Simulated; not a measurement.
# Which settings matter for the resistivity of Ho (P6_3/mmc), part 2 of 8

Aim: find which meshes, smearing and cutoff the coupling and resistivity of Ho (P6_3/mmc) need. The first relaxation steps of the session are not shown, so no cell shown is the starting entry, unless a step says so.

DFT PBE, scalar-relativistic, plane waves, norm-conserving pseudopotentials, 4f of the trivalent lanthanide in the core.

So far. Step 2 (Tight relaxation): The largest force is now zero by symmetry and the largest stress component 0.0037 GPa, small enough for phonons.

**3. Resistivity: k mesh 12×12×6 (continued)**

Some points of the scattering mesh along the symmetry lines, up to three branches each (those of largest λ), at most 39 rows; the frequencies are those of the scattering step, which can differ from the solved and plainly interpolated ones; single rows converge slowly. Mode couplings:

| q1 | q2 | q3 | branch | ħω (meV) | λ_q | half width (meV) |
| --- | --- | --- | --- | --- | --- | --- |
| 0.3333 | 0 | 0 | 1 | 6.44 | 0.0926 | 0.0201 |
| 0.3333 | 0 | 0 | 3 | 10.29 | 0.102 | 0.0565 |
| 0.3333 | 0 | 0 | 5 | 11.44 | 0.138 | 0.0947 |
| 0.3333 | 0.3333 | 0 | 1 | 9.75 | 0.179 | 0.0891 |
| 0.3333 | 0.3333 | 0 | 2 | 9.75 | 0.179 | 0.0891 |
| 0.3333 | 0.3333 | 0 | 6 | 12.77 | 0.119 | 0.101 |
| 0 | 0 | 0.125 | 3 | 2.96 | 0.0833 | 0.00384 |
| 0 | 0 | 0.125 | 4 | 8.09 | 0.0897 | 0.0308 |
| 0 | 0 | 0.125 | 5 | 8.09 | 0.0897 | 0.0308 |
| 0.0833 | 0 | 0.5 | 3 | 6.27 | 0.083 | 0.0171 |
| 0.0833 | 0 | 0.5 | 4 | 6.27 | 0.083 | 0.0171 |
| 0.0833 | 0 | 0.5 | 5 | 10.53 | 0.0685 | 0.0398 |
| 0.4167 | 0 | 0.5 | 1 | 7.97 | 0.194 | 0.0646 |
| 0.4167 | 0 | 0.5 | 2 | 7.97 | 0.194 | 0.0646 |
| 0.4167 | 0 | 0.5 | 3 | 8.94 | 0.113 | 0.0476 |
| 0.25 | 0.25 | 0.5 | 1 | 6.19 | 0.313 | 0.0628 |
| 0.25 | 0.25 | 0.5 | 2 | 6.19 | 0.313 | 0.0628 |
| 0.25 | 0.25 | 0.5 | 3 | 10.8 | 0.0843 | 0.0515 |
| 0.5 | 0 | 0.375 | 1 | 7.54 | 0.198 | 0.0591 |
| 0.5 | 0 | 0.375 | 3 | 8.9 | 0.158 | 0.0655 |
| 0.5 | 0 | 0.375 | 5 | 11.61 | 0.154 | 0.109 |
| 0.3333 | 0.3333 | 0.5 | 1 | 5.77 | 0.419 | 0.0733 |
| 0.3333 | 0.3333 | 0.5 | 2 | 5.77 | 0.419 | 0.0733 |
| 0.3333 | 0.3333 | 0.5 | 3 | 11.56 | 0.101 | 0.0706 |
| 0.3333 | 0.3333 | 0 | 1 | 9.75 | 0.179 | 0.0891 |
| 0.3333 | 0.3333 | 0 | 2 | 9.75 | 0.179 | 0.0891 |
| 0.3333 | 0.3333 | 0 | 6 | 12.77 | 0.119 | 0.101 |

Largest shares of lambda; single rows converge slowly. Strongest modes:

| q1 | q2 | q3 | star | branch | ħω (meV) | λ_q | half width (meV) |
| --- | --- | --- | --- | --- | --- | --- | --- |
| 0.25 | 0.3333 | 0.375 | 24 | 1 | 6.013 | 0.3548 | 0.06725 |
| 0.1667 | 0.3333 | 0.375 | 24 | 1 | 6.242 | 0.2861 | 0.05842 |
| 0.25 | 0.3333 | 0.375 | 24 | 2 | 6.607 | 0.2828 | 0.0647 |
| 0.1667 | 0.3333 | 0.25 | 24 | 1 | 6.416 | 0.263 | 0.05674 |
| 0.25 | 0.3333 | 0.25 | 24 | 1 | 6.75 | 0.2571 | 0.0614 |
| 0.08333 | 0.4167 | 0.375 | 24 | 1 | 6.859 | 0.2319 | 0.05717 |
| 0.1667 | 0.3333 | 0.375 | 24 | 2 | 7.213 | 0.2289 | 0.06243 |
| 0.08333 | 0.4167 | 0.25 | 24 | 1 | 6.683 | 0.2224 | 0.05206 |

300 K. Cumulative share of the conductivity against mean free path:

| mean free path (nm) | along x | along z |
| --- | --- | --- |
| 0.562 | 0.00291 | 0 |
| 0.631 | 0.00322 | 3.9e-6 |
| 0.708 | 0.00389 | 2.8e-4 |
| 0.794 | 0.00402 | 0.00138 |
| 0.891 | 0.00460 | 0.00420 |
| 1 | 0.00777 | 0.00935 |
| 1.12 | 0.0249 | 0.0135 |
| 1.26 | 0.0516 | 0.0241 |
| 1.41 | 0.0936 | 0.0769 |
| 1.58 | 0.146 | 0.178 |
| 1.78 | 0.235 | 0.318 |
| 2.00 | 0.299 | 0.496 |
| 2.24 | 0.447 | 0.612 |
| 2.51 | 0.537 | 0.750 |
| 2.82 | 0.667 | 0.798 |
| 3.16 | 0.846 | 0.877 |
| 3.55 | 0.903 | 0.944 |

Resistivity by mesh:

| mesh | T (K) | mean rho (μΩ cm) |
| --- | --- | --- |
| 12x12x8 | 20 | 0.4617 |
| 12x12x8 | 300 | 52.99 |
| 12x12x8 | 800 | 147.5 |
| 6x6x4 | 20 | 0.5697 |
| 6x6x4 | 300 | 69.58 |
| 6x6x4 | 800 | 182.9 |

Phonopy on the run's constants, 19x19x11 mesh, Gaussian sigma 2.0 cm⁻¹. Modes, Ho against wavenumber; read off at these points:

| wavenumber (cm⁻¹) | modes, Ho (1/cm⁻¹/cell) |
| --- | --- |
| -5.0 | 7.5e-6 |
| 0.0 | 1.5e-4 |
| 5.0 | 2.7e-5 |
| 10.0 | 7.9e-4 |
| 15.0 | 0.00173 |
| 20.0 | 0.00318 |
| 25.0 | 0.00404 |
| 30.0 | 0.00846 |
| 35.0 | 0.0118 |
| 40.0 | 0.0192 |
| 45.0 | 0.0311 |
| 50.0 | 0.0783 |
| 55.0 | 0.0905 |
| 56.4 | 0.0909 |
| 60.0 | 0.0890 |
| 65.0 | 0.0822 |
| 70.0 | 0.0738 |
| 75.0 | 0.0797 |
| 80.0 | 0.0900 |
| 85.0 | 0.0856 |
| 90.0 | 0.0886 |
| 95.0 | 0.0933 |
| 99.2 | 0.108 |
| 100.0 | 0.107 |
| 105.0 | 0.100 |
| 110.0 | 0.0451 |
| 115.0 | 0.0164 |
| 120.0 | 3.3e-4 |
| 125.0 | 0 |

No LO-TO term; unit eigenvectors of the mass-weighted matrix. Modes at Γ:

| mode | frequency (cm⁻¹) | symmetry |
| --- | --- | --- |
| 1 | 0.0 | unnamed |
| 2 | 0.0 | unnamed |
| 3 | 0.0 | unnamed |
| 4 | 65.8 | E2g |
| 5 | 65.8 | E2g |
| 6 | 114.7 | B1g |

Displacements in mode 4 (65.8 cm⁻¹), the largest set to 1:
```
Ho1  0.00 -1.00  0.00
Ho2  0.00  1.00  0.00
```

Displacements in mode 6 (114.7 cm⁻¹), the largest set to 1:
```
Ho1  0.00  0.00 -1.00
Ho2  0.00  0.00  1.00
```

By its own test the run is not converged in the mesh. λ = 0.657 and 53.0 μΩ cm at 300 K. The run's own test puts 43 % between its two finest meshes on the component of the resistivity at 300 K that moves most, so it is not converged.

**4. Resistivity: k mesh 6×6×4**

The k mesh carries the ground state and the response; it alone departs from the middle rung (q 3×3×2, k 9×9×4, scattering 12×12×8, Methfessel–Paxton 0.2 eV or Gaussian 0.15 eV for a magnet, default cutoff).

input.yaml reads:

```yaml
crystal:
  lattice:
    - [3.5924489717, 0.0, 0.0]
    - [-1.7962244859, 3.1111520713, 0.0]
    - [0.0, 0.0, 5.5614993775]
  atoms:
    - { symbol: Ho, position: [0.3333333333, 0.6666666667, 0.25] }
    - { symbol: Ho, position: [0.6666666667, 0.3333333333, 0.75] }
kpoints:
  mp_grid: { grid: [6, 6, 4] }
hamiltonian:
  xc: pbe
  pseudopotentials:
    kind: nc
    paw: { Ho: "pseudopotentials/pbe/nc/lanthanide_3plus/Ho.nc.paw" }
scf:
  occupations: { method: methfessel_paxton, width: 0.2 }
output:
  eigenvalues: true
phonons:
  method: dfpt
  qmesh: [3, 3, 2]
  temperatures: { t_max: 1000, t_step: 50 }
  qpath:
    path:
      - [[0.0, 0.0, 0.0], [0.5, 0.0, 0.0], [0.33333333, 0.33333333, 0.0], [0.0, 0.0, 0.0], [0.0, 0.0, 0.5], [0.5, 0.0, 0.5], [0.33333333, 0.33333333, 0.5], [0.0, 0.0, 0.5]]
      - [[0.5, 0.0, 0.5], [0.5, 0.0, 0.0]]
      - [[0.33333333, 0.33333333, 0.5], [0.33333333, 0.33333333, 0.0]]
    npoints: 10
  electrical_resistivity:
    mesh: [12, 12, 8]
    temperatures: [20.0, 50.0, 80.0, 100.0, 150.0, 200.0, 273.0, 300.0, 400.0, 500.0, 600.0, 800.0]
  superconductivity: { mesh: [12, 12, 8], eliashberg_equations: false }
```

The mesh is coarser, and so cheaper.

The run is started by

```bash
dft run input.yaml --threads 4 --pin off --max-ram 10240MiB --backend cpu --events-out ev --progress --plain --runs-dir out
```

Numbers of over 12 decimals in the logs are rounded to 6 here.

Output:

```text
[...]
Crystal: 2 atoms, lattice volume = 62.159 Å³
Basis set: ecut = 680.284656 eV, 2489 PW (Γ), exchange–correlation on 64×64×96 points (8 copies of the dense FFT grid, shifted against one another)
Bands: 15, of which v1, the nominal top of the filled ones, is band 11 counted from 1 (10 counted from 0)
Symmetry: 24 space group operations
k-points: 21 of 144
[...]
SCF iter   1: F=—  HF=-2402.807369 eV  |F-HF|=—  |Δ(HF+E_count)|=         —  Δρ=1.29e-2  dr2=1.52e-1  ethr=3.10e-3  ⟨swp⟩=4.8  Hψ=1392  notcnv=0
[...]
SCF iter   8: F=-2402.774242 eV  HF=-2402.774242 eV  |F-HF|=0.00e0  |Δ(HF+E_count)|=  8.69e-11  S|Δr|=    0.00e0  Δρ=1.01e-7  dr2=5.64e-12  ethr=1.00e-12  ⟨swp⟩=7.6  Hψ=2398  notcnv=0
SCF 1 converged in 8 iterations: F = -2402.774242 eV  dr2 = 5.64e-12
[...]
SCF iter   1: F=—  HF=-2402.807369 eV  |F-HF|=—  |Δ(HF+E_count)|=         —  Δρ=1.29e-2  dr2=1.52e-1  ethr=3.10e-3  ⟨swp⟩=4.8  Hψ=1392  notcnv=0
[...]
SCF iter   8: F=-2402.774242 eV  HF=-2402.774242 eV  |F-HF|=0.00e0  |Δ(HF+E_count)|=  8.69e-11  S|Δr|=    0.00e0  Δρ=1.00e-7  dr2=5.63e-12  ethr=1.00e-12  ⟨swp⟩=2.8  Hψ=1276  notcnv=0
SCF 2 converged in 8 iterations: F = -2402.774242 eV  dr2 = 5.63e-12
[...]
SCF converged after 8 iterations
[...]
Free energy (F): -2402.774242 eV
[...]
Internal energy: -2402.766661 eV  (E = F + TS)
E sigma→0 (E₀):  -2402.772346 eV
Entropy (-TS):   -0.007581 eV (-3.790 meV/atom)
Fermi energy:    10.270243 eV
[...]
--- Band table (eV; the first three rows and the last of 21) ---
  k-point 0: bands = [... 7 lower, -13.4104, 4.9283, 8.0327, 11.4292, 12.0841, 12.0841, 12.5756, 12.8188]
  k-point 1: bands = [... 7 lower, -13.4833, 5.3875, 7.6997, 11.0752, 11.8982, 11.8982, 12.1347, 12.4500]
  k-point 2: bands = [... 7 lower, -13.5225, 6.5573, 6.5573, 11.3048, 11.3048, 11.9736, 11.9736, 11.9736]
  k-point 20: bands = [... 7 lower, -13.5307, 9.6430, 9.6430, 9.8073, 9.8073, 10.7318, 10.7318, 13.2947]
[...]
ASR residual: 2.676e-5 → 0.000e0 eV/Å²; symmetrization residual: 1.552e-10 eV/Å²
  ASR residual per site (eV/Å²): 2.68e-5 2.68e-5
  Γ frequencies (cm⁻¹): 0.00 0.00 0.00 63.55 63.55 117.41
--- Phonons (arbitrary-q DFPT): 6 irreducible q on the 3×3×2 mesh ---
[...]
interpolated dispersion: 93 rows × 6 modes
[...]
--- Electrical resistivity: potentials and phonons of a 3×3×2 supercell ---
[...]
at the Fermi level of each mesh (of a tensor a third of its trace):
[...]
12×12×8                     1.6713              4.1646    0.6642    0.7414           8.326
          6×6×4                     1.7016              3.9325    0.6637    0.7726           8.475
  resistivity on the deck's mesh, µΩ·cm:
[...]
20.00     4.8563e-1              no     5.6935e-1     5.6935e-1     3.1820e-1       7.5984e-1         4.9310e-1
     50.00      6.0507e0              no      7.0350e0      7.0350e0      4.0821e0        6.5978e0          5.7389e0
     80.00      1.2357e1              no      1.4386e1      1.4386e1      8.2988e0        1.2901e1          1.1659e1
    100.00      1.6339e1              no      1.9032e1      1.9032e1      1.0951e1        1.6953e1          1.5408e1
    150.00      2.5911e1              no      3.0215e1      3.0215e1      1.7303e1        2.6793e1          2.4433e1
    200.00      3.5275e1              no      4.1175e1      4.1175e1      2.3474e1        3.6471e1          3.3272e1
    273.00      4.8876e1              no      5.7140e1      5.7140e1      3.2347e1        5.0581e1          4.6136e1
    300.00      5.3917e1              no      6.3073e1      6.3073e1      3.5604e1        5.5826e1          5.0911e1
    400.00      7.2722e1              no      8.5280e1      8.5280e1      4.7604e1        7.5481e1          6.8763e1
    500.00      9.1768e1              no      1.0788e2      1.0788e2      5.9547e1        9.5548e1          8.6883e1
    600.00      1.1104e2              no      1.3081e2      1.3081e2      7.1498e1        1.1603e2          1.0524e2
    800.00      1.4993e2              no      1.7709e2      1.7709e2      9.5616e1        1.5807e2          1.4228e2
[...]
vibrations of 18 cells: unjudged by the run; compare a larger repeat
[...]
--- Superconductivity: potentials and phonons of a 3×3×2 supercell ---
[...]
mesh         λ    ħω_log (meV)  μ* declared at (meV)
        12×12×8    0.6642           8.326                8.988
          6×6×4    0.6637           8.475                9.124
  λ by the species' shares of the modes' patterns: Ho 0.6642
[...]
0.08      3.487         3.607             -             -             -             -              -
      0.10      2.943         3.035             -             -             -             -              -
      0.12      2.437         2.507             -             -             -             -              -
      0.13      2.199         2.260             -             -             -             -              -
      0.14      1.972         2.024             -             -             -             -              -
      0.16      1.553         1.591             -             -             -             -              -
      0.20      0.866         0.884             -             -             -             -              -
[...]
vibrations of 18 cells: unjudged by the run; compare a larger repeat
[...]
```

Wall time 2.2 min (4 threads of Arm Neoverse V2, shared host); peak memory 2.2 GiB; 8.2 min of CPU time.

Numbers from this step:

```
zero point energy                                 : 0.02819 eV/cell
highest frequency, solved or plainly interpolated : 119 cm⁻¹
Debye temperature (second moment)                 : 146 K
resistivity at 300 K                              : 53.92 μΩ cm, mean of the axes
coupling constant λ                               : 0.6642
density of states at the Fermi level              : 1.671 states/eV a spin and cell
log mean phonon energy ħω_log                     : 8.326 meV
transport coupling constant λ_tr                  : 0.7368, 0.7368, 0.7504 (xx, yy, zz)
Drude plasma energy                               : 3.725, 3.725, 4.928 eV (xx, yy, zz)
resistivity times mean free path                  : 13.39, 13.39, 7.189 × 10⁻¹⁶ Ω m² (xx, yy, zz)
second-moment phonon energy ħω₂                   : 8.988 meV
coupling λ by branch                              : 0.168, 0.143, 0.115, 0.0947, 0.0807, 0.0632 (branches by rank of frequency)
```

Resistivity, by row:

| T (K) | ρ_xx (μΩ cm) | ρ_yy | ρ_zz | ρ by Ziman's lowest order, mean | ρ by relaxation times, mean | within 2 % of the coarser mesh |
| --- | --- | --- | --- | --- | --- | --- |
| 20 | 0.5693 | 0.5693 | 0.3182 | 0.7598 | 0.4931 | no |
| 50 | 7.035 | 7.035 | 4.082 | 6.598 | 5.739 | no |
| 80 | 14.39 | 14.39 | 8.299 | 12.9 | 11.66 | no |
| 100 | 19.03 | 19.03 | 10.95 | 16.95 | 15.41 | no |
| 150 | 30.22 | 30.22 | 17.3 | 26.79 | 24.43 | no |
| 200 | 41.18 | 41.18 | 23.47 | 36.47 | 33.27 | no |
| 273 | 57.14 | 57.14 | 32.35 | 50.58 | 46.14 | no |
| 300 | 63.07 | 63.07 | 35.6 | 55.83 | 50.91 | no |
| 400 | 85.28 | 85.28 | 47.6 | 75.48 | 68.76 | no |
| 500 | 107.9 | 107.9 | 59.55 | 95.55 | 86.88 | no |
| 600 | 130.8 | 130.8 | 71.5 | 116 | 105.2 | no |
| 800 | 177.1 | 177.1 | 95.62 | 158.1 | 142.3 | no |

The run reports squared frequencies that differ by up to 44 % between the solve mesh and the fine mesh. By its own test the run is not converged in the mesh. λ = 0.664 and 53.9 μΩ cm at 300 K, against 0.657 and 53.0 in the run with k mesh 12×12×6 (+1.1 % and +1.8 %). The run's own test puts 43 % between its two finest meshes on the component of the resistivity at 300 K that moves most, more than that change; on the next coarser mesh the mean ρ changes by +1.6 % between the two runs, against +1.8 % on the finest.

(Continued in part 3 of 8.)

[Logs are printed without paths, hosts, clocks, repeated set-up lines and the standing remarks that a program may print on its own settings, such as how far it seeks lower states.]

[Hosts, paths, dates, database ids (printed as entryN), source tags and the programs' standing remarks are cut or masked in the printed files.]
